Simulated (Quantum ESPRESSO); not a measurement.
## BeSe: heat capacity C_V against temperature, fitted and tested on a withheld row

The database entry behind the starting cell differs from later determinations by our own check (about 1.3 % short), so it need not match the best structure at ambient conditions.

System: BeSe, 1 Be and 1 Se in the cell, space group F-43m. Cell as run: a = 3.595, b = 3.595, c = 3.595 Å, angles 60.0, 60.0, 60.0°, 2 atoms. From the study “BeSe (F-43m): how dense a q mesh”.

Method: DFT LDA, scalar-relativistic, plane waves, GBRV ultrasoft pseudopotentials (Quantum ESPRESSO 7.5). Settings shared by all rows: cutoff 45 Ry, 8×8×8 k-mesh, fixed occupations, 4×4×4 q-mesh, acoustic sum rule “simple”, DOS mesh 15×15×15. The two densest meshes still part, so the bands between solved points are not converged. Each mesh is exact only on its own points: even meshes hold the zone-boundary points at one half, odd ones interpolate them. These are harmonic frequencies at zero temperature: anharmonic shifts and linewidths and thermal expansion are left out.

Harmonic thermodynamic functions per atom, summed over the density of states scaled to three modes an atom; melting is ignored.

Results; the value marked ? is withheld:

```
temperature (K)  heat capacity C_V (J/mol-atom/K)
              0                              0.00
             50                              3.74
            100                              9.00
            200                             15.58
            300                             19.47
            400                             21.50
            500                                 ?
            600                             23.27
            700                             23.69
            800                             23.97
            900                             24.17
           1000                             24.31
```

What heat capacity C_V should the row at temperature = 500 K hold? Fit a suitable law to the other rows.

**Law.** At high temperature the harmonic heat capacity approaches 3R as C_V = 3R (1 − Θ²/20T² + b/T⁴), a parabola in 1/T², with Θ the second-moment Debye temperature. Only rows above 0.85 × 3R are used. In symbols, C_V = c0 + c1 w + c2 w², w = 10⁴/T², with heat capacity C_V in J/mol-atom/K.

**Fit.** Least squares on 6 rows gives c0 = 24.9364, c1 = -64.0187 and c2 = 144.583.

```
temperature (K)         w  computed     fit  computed − fit
            400    0.0625     21.50  21.500           0.000
            600  0.027778     23.27  23.270           0.000
            700  0.020408     23.69  23.690           0.000
            800  0.015625     23.97  23.971          -0.001
            900  0.012346     24.17  24.168           0.002
           1000      0.01     24.31  24.311          -0.001
```

The intercept, 24.94, stands against 3R = 24.94 J/(mol K). From the linear term, Θ = √(−20 × 10⁴ c1 / c0) = 717 K.

**Prediction.** At temperature = 500 K, w = 0.04, so the law predicts 22.607 J/mol-atom/K. The computed value is 22.61 J/mol-atom/K, within one unit of its last digit of the prediction. The row lies between fitted rows, so this is an interpolation. The miss is of the size of the rounding of the printed values.

Wall times in the study that this comes from, which may hold more runs than are used here (LDA, BeSe, 2 atoms, k-mesh 8×8×8, cutoff 45 Ry), on shared hosts:

| program | run | q-mesh | hardware | wall time |
| --- | --- | --- | --- | --- |
| Quantum ESPRESSO's pw.x | SCF | – | 4 MPI ranks of Arm Neoverse V2 | 3 s |
| Quantum ESPRESSO's ph.x | phonons by linear response | 4×4×4 | 4 MPI ranks of Arm Neoverse V2 | 16 min |
| Quantum ESPRESSO's matdyn.x | phonon density of states | 4×4×4 | 1 thread of Arm Neoverse V2 | 4.4 s |

Each time is that of one step. Some steps read the files of earlier runs, which need not all be listed here.

[Host names and launcher messages were left out of these logs when they were recorded.]

[Logs are printed without paths, hosts, clocks, repeated set-up lines and the standing remarks that a program may print on its own settings, such as how far it seeks lower states.]

[Hosts, paths, dates, database ids (printed as entryN), source tags and the programs' standing remarks are cut or masked in the printed files.]
